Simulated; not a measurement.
**Mo_B in BP (F-43m): charge-transition levels and formation energies**

Charge states of Mo_B in BP (F-43m), set against the band edges. Model: a cell of 54 host atoms with 1 B taken out and 1 Mo put in.

Program: an electronic-structure code. Level of theory: place-levels on r2SCAN runs: charge-transition levels and formation energies with image-charge correction and potential alignment at the atomic sites; PAW set soft_1. Results are calculated unless marked as measured.

## Step 1: Starting point

The cell holds 54 atoms: 26 B, 27 P and 1 Mo. Its edges and angles: a = 9.623 Å, b = 9.623 Å, c = 9.623 Å, α = 60.0°, β = 60.0°, γ = 60.0°. It derives from BP (space group F-43m). Nearest the centre at fractional (0.667, 0.333, 0.667): Mo47 at 0.00 Å, P22 at 1.96 Å, P40 at 1.96 Å, P24 at 1.96 Å, P28 at 1.96 Å, B41 at 3.21 Å, B35 at 3.21 Å, B29 at 3.21 Å.

The host's dielectric constants go in as inputs: 9.31 for the electrons alone, 9.42 with the ions, computed on the host (DFPT, PBEsol, on the r2SCAN cell), and a cell off the functional's own equilibrium shifts the ionic part.

The cell's shortest repeat is 9.6 Å.

## Step 2: What was run first

A transition level is the Fermi level at which two charge states cost the same, so each charge needs its own total energy, at its own relaxed structure.

Random displacements of about 0.05 Å break the site symmetry at the start, so that the relaxation can reach a distorted minimum if there is one. Forces are taken on a 2×2×2 shifted mesh. The cell holds 1 electron more than the neutral one, with a uniform background that keeps it neutral on the whole.

The sampling was tested on the host first: at the k-points planned (1x1x1 shifted 0.25 0.25 0.25) its energy lies 0.152 eV an atom from the dense-mesh value, so the final energies take a denser sampling.

One of the inputs; charge, spin and start change from state to state.

Input file qm1.relax/input.yaml:

```yaml
crystal:
  lattice:
    - [0.0, 6.80455623, 6.80455623]
    - [6.80455623, 0.0, 6.80455623]
    - [6.80455623, 6.80455623, 0.0]
  atoms:
    - { symbol: B, position: [0.0, 0.0, 0.0] }
    - { symbol: P, position: [0.25, 0.25, 0.25] }
[... 2 atom lines left out ...]
    - { symbol: B, position: [0.0, 0.0, 0.66666667] }
    - { symbol: P, position: [0.25, 0.25, 0.91666667] }
[... 2 atom lines left out ...]
    - { symbol: B, position: [0.0, 0.33333333, 0.33333333] }
    - { symbol: P, position: [0.25, 0.58333333, 0.58333333] }
    - { symbol: B, position: [0.0, 0.33333333, 0.66666667] }
[... 10 atom lines left out ...]
    - { symbol: P, position: [0.58333333, 0.25, 0.58333333] }
[... 1 atom line left out ...]
    - { symbol: P, position: [0.58333333, 0.25, 0.91666667] }
    - { symbol: B, position: [0.33333333, 0.33333333, 0.0] }
    - { symbol: P, position: [0.58333333, 0.58333333, 0.25] }
[... 1 atom line left out ...]
    - { symbol: P, position: [0.58333333, 0.58333333, 0.58333333] }
    - { symbol: B, position: [0.33333333, 0.33333333, 0.66666667] }
[... 5 atom lines left out ...]
    - { symbol: B, position: [0.33333333, 0.66666667, 0.66666667] }
[... 1 atom line left out ...]
    - { symbol: B, position: [0.66666667, 0.0, 0.0] }
[... 2 atom lines left out ...]
    - { symbol: P, position: [0.91666667, 0.25, 0.58333333] }
    - { symbol: B, position: [0.66666667, 0.0, 0.66666667] }
[... 1 atom line left out ...]
    - { symbol: B, position: [0.66666667, 0.33333333, 0.0] }
[... 1 atom line left out ...]
    - { symbol: B, position: [0.66666667, 0.33333333, 0.33333333] }
[... 1 atom line left out ...]
    - { symbol: Mo, position: [0.66666667, 0.33333333, 0.66666667] }
[... 3 atom lines left out ...]
    - { symbol: B, position: [0.66666667, 0.66666667, 0.33333333] }
[... 1 atom line left out ...]
    - { symbol: B, position: [0.66666667, 0.66666667, 0.66666667] }
    - { symbol: P, position: [0.91666667, 0.91666667, 0.91666667] }
  host:
    repeats: [3, 3, 3]
    atoms:
      - { symbol: B, position: [0.0, 0.0, 0.0] }
      - { symbol: P, position: [0.75, 0.75, 0.75] }
total_charge: -1
basis:
  ecutwfc: 500
  xc_grid: 2
hamiltonian:
  xc: r2scan
  pseudopotentials: { kind: paw, paw: { folder: soft_1 } }
kpoints:
  mp_grid: { grid: [2, 2, 2], shift: [0.5, 0.5, 0.5] }
scf:
  occupations: { method: fixed }
  max_iter: 100
output:
  forces: true
  charged_corrections:
    epsilon: 9.31
    static_epsilon: 9.42
    defect_position: [0.666667, 0.333333, 0.666667]
relax:
  f_tol: 0.02
  max_steps: 80
  random_displacement: { amplitude: 0.05, seed: 264 }
checkpoint:
  write: "../qm1.relax.run"
  compress: false
  write_wavefunctions: true
  write_every: 100000
```

The run is started by

```console
> dft run input.yaml --threads 4 --pin off --max-ram 7536MiB --backend cpu --events-out ev --progress --plain --runs-dir out
```

The run of this state that the levels use, under r2SCAN:

Input file qm1.point/input.yaml:

```yaml
crystal:
  checkpoint: "../qm1.relax.run"
  host: checkpoint
total_charge: -1
basis:
  ecutwfc: 500
  xc_grid: 2
hamiltonian:
  xc: r2scan
  pseudopotentials: { kind: paw, paw: { folder: soft_1 } }
kpoints:
  mp_grid: { grid: [2, 2, 2], shift: [0.5, 0.5, 0.5] }
scf:
  occupations: { method: fixed }
  max_iter: 100
output:
  forces: true
  eigenvalues: true
  charged_corrections:
    epsilon: 9.31
    static_epsilon: 9.42
    defect_position: [0.666667, 0.333333, 0.666667]
  eigenstates: { localisation: true }
  populations: true
  band_densities: [{ bands: [v1, v1] }, { bands: [c1, c1] }]
  write_density: true
  write_potential: true
  volumetric_format: npy
checkpoint:
  read: "../qm1.relax.run"
  write: "../qm1.point.run"
  compress: false
  write_wavefunctions: false
  write_every: 100000
```

Relaxations under r2SCAN at a 2×2×2 shifted mesh; times on 4 threads of Arm Neoverse V1, shared host:

| charge | moment (μB) | occupations | outcome | steps | largest displacement against the far atoms (Å) | time |
| --- | --- | --- | --- | --- | --- | --- |
| −1 | 0 | fixed | converged | 5 | 0.24 | 2.7 min |
| −1 | 4 | fixed | converged | 10 | 0.66 | 10 min |
| −1 | 2 | fixed | converged | 5 | 0.27 | 6.1 min |
| 0 | 1 | fixed | converged | 5 | 0.28 | 8.1 min |
| 0 | 3 | fixed | converged | 6 | 0.30 | 6.6 min |
| +1 | 0 | fixed | converged | 6 | 0.32 | 4 min |
| +1 | 2 | fixed | converged | 5 | 0.31 | 6.1 min |
| +2 | 1 | fixed | converged | 5 | 0.33 | 6.5 min |

Single points under r2SCAN at a 2×2×2 shifted mesh; times on 4 threads of Arm Neoverse V1, shared host:

| charge | moment (μB) | occupations | outcome | time |
| --- | --- | --- | --- | --- |
| −1 | 0 | fixed | converged | 30 s |
| −1 | 4 | fixed | converged | 69 s |
| −1 | 2 | fixed | converged | 63 s |
| 0 | 1 | fixed | converged | 60 s |
| 0 | 3 | fixed | converged | 68 s |
| +1 | 0 | fixed | converged | 31 s |
| +1 | 2 | fixed | converged | 62 s |
| +2 | 1 | fixed | converged | 62 s |

Distances (Å) from Mo47 to the nearest atoms after relaxation with r2SCAN:

| charge | moment (μB) | 1. | 2. | 3. | 4. | 5. | 6. |
| --- | --- | --- | --- | --- | --- | --- | --- |
| −1 | 0 | P 2.19 | P 2.19 | P 2.19 | P 2.19 | B 3.24 | B 3.24 |
| −1 | 4 | P 2.24 | P 2.28 | P 2.28 | P 2.28 | B 2.98 | B 2.98 |
| −1 | 2 | P 2.22 | P 2.22 | P 2.22 | P 2.22 | B 3.23 | B 3.24 |
| 0 | 1 | P 2.21 | P 2.22 | P 2.22 | P 2.22 | B 3.22 | B 3.22 |
| 0 | 3 | P 2.25 | P 2.25 | P 2.25 | P 2.25 | B 3.22 | B 3.22 |
| +1 | 0 | P 2.22 | P 2.24 | P 2.24 | P 2.24 | B 3.21 | B 3.21 |
| +1 | 2 | P 2.24 | P 2.25 | P 2.25 | P 2.25 | B 3.23 | B 3.23 |
| +2 | 1 | P 2.24 | P 2.26 | P 2.26 | P 2.26 | B 3.22 | B 3.22 |

## Step 3: Placing the levels, r2SCAN

A charged cell interacts with its images and the background, and its potential has another zero than the host's. place-levels removes the first by a point-charge model, screened by the static dielectric constant since the ions have relaxed around the charge, and the second by comparing potentials at atoms far from the defect.

The host is a run of the defect-free crystal in the same cutoffs, grids and k-points, so that basis and sampling errors cancel in part in the differences. The host is run in a cell of 2 atoms on a matching mesh. Its band edges are searched through the zone by a band path, so the gap is smaller than, or equal to, that on the mesh. Chemical potentials are energies per atom of B (alpha-rhombohedral (B12)) and Mo (bcc), run with the same functional and cutoff.

Input file levels.point.yaml:

```yaml
host:
  run: host.point.run
states: [qm1.point.run, qm1_M4.point.run, qm1_M2.point.run, q0_M1.point.run, q0_M3.point.run, qp1.point.run, qp1_M2.point.run, qp2_M1.point.run]
geometry_from:
  qm1.point.run: qm1.relax.run
  qm1_M4.point.run: qm1_M4.relax.run
  qm1_M2.point.run: qm1_M2.relax.run
  q0_M1.point.run: q0_M1.relax.run
  q0_M3.point.run: q0_M3.relax.run
  qp1.point.run: qp1.relax.run
  qp1_M2.point.run: qp1_M2.relax.run
  qp2_M1.point.run: qp2_M1.relax.run
  host.point.run: host.relax.run
chemical_potentials:
  B:
    energy: -156.554104
    dataset: <sha256 of the dataset>
  Mo:
    energy: -4967.627126
    dataset: "<sha256 of the dataset>"
epsilon: 9.31
static_epsilon: 9.42
vertical:
  - { from: qm1.point.run, to: qm1.point_neutral.run }
  - { from: qm1_M4.point.run, to: qm1_M4.point_neutral.run }
  - { from: qm1_M2.point.run, to: qm1_M2.point_neutral.run }
  - { from: qp1.point.run, to: qp1.point_neutral.run }
  - { from: qp1_M2.point.run, to: qp1_M2.point_neutral.run }
  - { from: qp2_M1.point.run, to: qp2_M1.point_neutral.run }
```

The run is started by

```console
> dft place-levels levels.point.yaml -- --threads 4 --pin off --max-ram 7536MiB
```

Numbers of over 12 decimals in the logs are rounded to 6 here.

What it wrote:

```text
[... repeated set-up lines and file paths are left out, and long positions are rounded to six places ...]
(+2/+1) 0.013 eV beneath the valence edge (-0.978 eV without the band-filling correction), in the valence band
(+1/0) 0.514 eV above the valence edge, 0.893 eV under the conduction edge
(0/-1) 1.226 eV above the valence edge, 0.181 eV under the conduction edge
formation energy of charge +2: +4.761 eV with the Fermi level at the valence edge
formation energy of charge +1: +4.748 eV with the Fermi level at the valence edge
formation energy of charge 0: +5.262 eV with the Fermi level at the valence edge
formation energy of charge -1: +6.488 eV with the Fermi level at the valence edge
vertical -1 to 0: no energy, since no alignment is typed
  the change from vertical[0].from (qm1.point.run) to vertical[0].to (qm1.point_neutral.run): by its potential at epsilon 9.31 it stands at 0.645 0.310 0.644, with an rms radius of about 1.8 Å (1.0 1.0 1.0 Å across the planes of the cell's vectors); [...]
vertical -1 to 0: no energy, since no alignment is typed
  the change from vertical[1].from (qm1_M4.point.run) to vertical[1].to (qm1_M4.point_neutral.run): by its potential at epsilon 9.31 it stands at 0.531 0.213 0.508, with an rms radius of about 3.8 Å (2.2 2.1 2.2 Å across the planes of the cell's vectors); [...]
vertical -1 to 0: no energy, since no alignment is typed
  the change from vertical[2].from (qm1_M2.point.run) to vertical[2].to (qm1_M2.point_neutral.run): by its potential at epsilon 9.31 it stands at 0.602 0.271 0.604, with an rms radius of about 3.5 Å (2.0 2.0 2.1 Å across the planes of the cell's vectors); [...]
vertical +1 to 0: no energy, since no alignment is typed
[...]
of states[4] (q0_M3.point.run): its moments are held at its close (magnetization.spin_locking), by a field of 0.358 eV a Bohr magneton, and its energy and levels are of the state that this holds: a run that lets them go can end lower; [...]
  of states[2] (qm1_M2.point.run): it parts from the run at its places by a charge that spreads by about 2.1 Å along one vector (1.4 Å or more is wide), by its potential at epsilon 9.31, taken for that of held ions (one typed too small widens it), where the [...]
  of states[1] (qm1_M4.point.run): it parts from the run at its places by a charge that spreads by about 2.2 Å along one vector (1.4 Å or more is wide), by its potential at epsilon 9.31, taken for that of held ions (one typed too small widens it), where the [...]
  of vertical[0].to (qm1.point_neutral.run): band_overlap_at_count; stability_check_not_made
  of vertical[1].from (qm1_M4.point.run): its moments are held at its close (magnetization.spin_locking), by a field of 0.395 eV a Bohr magneton, and its energy and levels are of the state that this holds: a run that lets them go can end lower; [...]
  of vertical[1].to (qm1_M4.point_neutral.run): band_overlap_at_count; stability_check_not_made
  of vertical[2].from (qm1_M2.point.run): its moments are held at its close (magnetization.spin_locking), by a field of 0.427 eV a Bohr magneton, and its energy and levels are of the state that this holds: a run that lets them go can end lower; [...]
  of vertical[2].to (qm1_M2.point_neutral.run): band_overlap_at_count; stability_check_not_made
  of vertical[3].from (qp1.point.run): band_overlap_at_count; of the run under geometry_from: band_overlap_at_count
  of vertical[3].to (qp1.point_neutral.run): band_overlap_at_count; stability_check_not_made
  of vertical[4].from (qp1_M2.point.run): stability_check_not_made
  of vertical[4].to (qp1_M2.point_neutral.run): band_overlap_at_count; stability_check_not_made
  of vertical[5].from (qp2_M1.point.run): band_overlap_at_count; stability_check_not_made; of the run under geometry_from: band_overlap_at_count; [...]
  of vertical[5].to (qp2_M1.point_neutral.run): band_overlap_at_count; stability_check_not_made
```

Elapsed: 1 s, on 4 threads of Arm Neoverse V1, shared host.

Levels between the charges placed, in eV above the valence top:

|  | gap (eV) | (+2/+1) | (+1/0) | (0/−1) |
| --- | --- | --- | --- | --- |
| r2SCAN | 1.41 | -0.01 | 0.51 | 1.23 |

Corrections by state:

| charge | moment (μB) | image terms and alignment (eV) | band filling (eV) | ε used | over the lowest of its charge, as the program ranks them, band filling apart (eV) |
| --- | --- | --- | --- | --- | --- |
| +2 | 1.0 | 1.605 | -0.965 | 9.42 | 0.000 |
| +1 | 2.0 | 0.628 | - | 9.42 | 0.000 |
| 0 | 1.0 | 0.000 | - | - | 0.000 |
| −1 | 0.0 | -0.150 | - | 9.42 | 0.000 |
| +1 | 0.0 | 0.613 | - | 9.42 | 0.585 |
| 0 | 3.0 | 0.000 | - | - | 0.683 |
| −1 | 2.0 | -0.201 | - | 9.42 | 0.634 |
| −1 | 4.0 | -0.230 | - | 9.42 | 1.310 |

The charged structures listed were also run neutral, and place-levels reads from each pair, by the potential or the spins, how wide the charge is by which they differ; that can be the carrier of either run.

| charge | rms radius (Å) | spread where it is widest against the cell (Å) | wide from (Å) | reading |
| --- | --- | --- | --- | --- |
| +2 | 2.5 | 1.46 | 1.36 | wide |
| +1 | 1.7 | 0.98 | 1.36 | narrow |
| −1 | 1.8 | 1.04 | 1.36 | narrow |

The neutral runs of these pairs need not share the spin of the lowest neutral state, and very wide values only mean spread over the cell.

From the program's caveats on the states, each cut to its opening words:

- charge +2 (1 μB): it parts from the run at its places by a charge that spreads by about 1.5 Å along one vector (1.4 Å or more is wide), by its potential at epsilon 9.31, taken [...]
- charge +2 (1 μB): a band-filling correction moves a carrier to the host's band edge, which changes its energy by -0.965 eV
- charge +2 (1 μB): its alignment with the host at atomic sites is doubtful: the mean over the far sites moves by -0.1241 eV from their farther parts to their nearer, more than [...]
- charge +2 (1 μB), 0 (1 μB), +1, −1 (2 μB): filled levels lie above empty ones at the fixed electron count
- charge +2 (1 μB), +1 (2 μB), 0 (1 μB), 0 (3 μB), −1 (2 μB), −1 (4 μB): flagged: stability check not made
- charge +1 (2 μB): its alignment with the host at atomic sites is doubtful: the mean over the far sites moves by -0.0673 eV from their farther parts to their nearer, more than [...]
- charge −1: its alignment with the host at atomic sites is doubtful: the mean over the far sites moves by +0.1128 eV from their farther parts to their nearer, more than [...]
- charge +1: its alignment with the host at atomic sites is doubtful: the mean over the far sites moves by -0.0875 eV from their farther parts to their nearer, more than [...]
- charge 0 (3 μB): its moments are held at its close (magnetization.spin_locking), by a field of 0.358 eV a Bohr magneton, and its energy and levels are of the state that this [...]
- charge −1 (2 μB): it parts from the run at its places by a charge that spreads by about 2.1 Å along one vector (1.4 Å or more is wide), by its potential at epsilon 9.31, taken [...]
- charge −1 (2 μB): its alignment with the host at atomic sites is doubtful: the mean over the far sites moves by +0.0770 eV from their farther parts to their nearer, more than [...]
- charge −1 (2 μB): its moments are held at its close (magnetization.spin_locking), by a field of 0.427 eV a Bohr magneton, and its energy and levels are of the state that this [...]
- charge −1 (4 μB): it parts from the run at its places by a charge that spreads by about 2.2 Å along one vector (1.4 Å or more is wide), by its potential at epsilon 9.31, taken [...]
- charge −1 (4 μB): its alignment with the host at atomic sites is doubtful: the mean over the far sites moves by +0.0503 eV from their farther parts to their nearer, more than [...]

Chemical potentials of the elements' reference phases, run alike. Formation energy by charge state (elemental references; gap 1.41 eV):

| charge | at valence top (eV) | at conduction bottom (eV) | correction included (eV) |
| --- | --- | --- | --- |
| +2 | 4.76 | 7.58 | 0.64 |
| +1 | 4.75 | 6.15 | 0.63 |
| 0 | 5.26 | 5.26 | 0.00 |
| −1 | 6.49 | 5.08 | -0.15 |

Fermi level (eV), lowest formation energy (eV) and a bar from the least value:
```
     0.00       4.75 
     0.13       4.88 #######
     0.26       5.00 ###############
     0.38       5.13 ######################
     0.51       5.26 ##############################
     0.64       5.26 ##############################
     0.77       5.26 ##############################
     0.90       5.26 ##############################
     1.02       5.26 ##############################
     1.15       5.26 ##############################
     1.28       5.21 ###########################
     1.41       5.08 ###################
```

## Step 4: Outcome

```json
{
  "gap of the host": "1.41 eV (r2SCAN)",
  "level (plus 2/plus 1)": "0.01 eV below the valence top (-0.98 eV above the valence top without the band-filling term)",
  "level (plus 1/0)": "0.51 eV above the valence top",
  "level (0/minus 1)": "1.23 eV above the valence top",
  "lowest of the charges placed, just above the valence top (0.02 eV)": "+1",
  "lowest of the charges placed, just below the conduction bottom (0.02 eV)": "−1",
  "lowest formation energy at mid-gap of the charges run, elemental references": "5.26 eV"
}
```

What this shows: Of the charges placed (−1, 0, +1 and +2), the lowest changes at 0.51 eV (+1/0) and 1.23 eV (0/−1) above the valence top, in a gap of 1.41 eV. (+1/0) lies nearer to a band edge than the share of the finite-size correction in it (0.63 eV), and that correction holds for a localised charge alone. Charges below −1 were not placed, so these runs say nothing of levels that involve them. States placed: +2 at 1 μB; +1 at 2 μB and 0 μB; 0 at 1 μB and 3 μB; −1 at 0 μB, 2 μB and 4 μB. Other spin states or structures, where not listed, weren't placed. The program finds carriers beyond a band edge of the host and adds a band-filling term at charge +2 (-0.96 eV); steps to such a charge show no bound level, and a defect level inside a band would be read the same way. Corrections reach 1.6 eV, so the cell is small for these charges and their levels are rough. Mo is taken at its element; compounds, which aren't counted here, bound the chemical potentials and would shift these formation energies. The program doubts the alignment of potentials for at least one state, a sign that the cell is small. Limits: r2SCAN makes the gap too small and tends to spread out bound carriers.

[Logs are printed without paths, hosts, clocks, repeated set-up lines and the standing remarks that a program may print on its own settings, such as how far it seeks lower states.]

[Hosts, paths, dates, database ids (printed as entryN), source tags and the programs' standing remarks are cut or masked in the printed files.]

[Where a table of states has a column of steps, it counts the stored structures, which are thinned; the runs took as many ionic steps or more.]

[A defect's name tells the site on which it was built; relaxed atoms can leave that site.]

[For some hosts the program warned that the k-mesh of the response run may be too coarse for force constants and the static dielectric constant; such warnings are not shown here.]
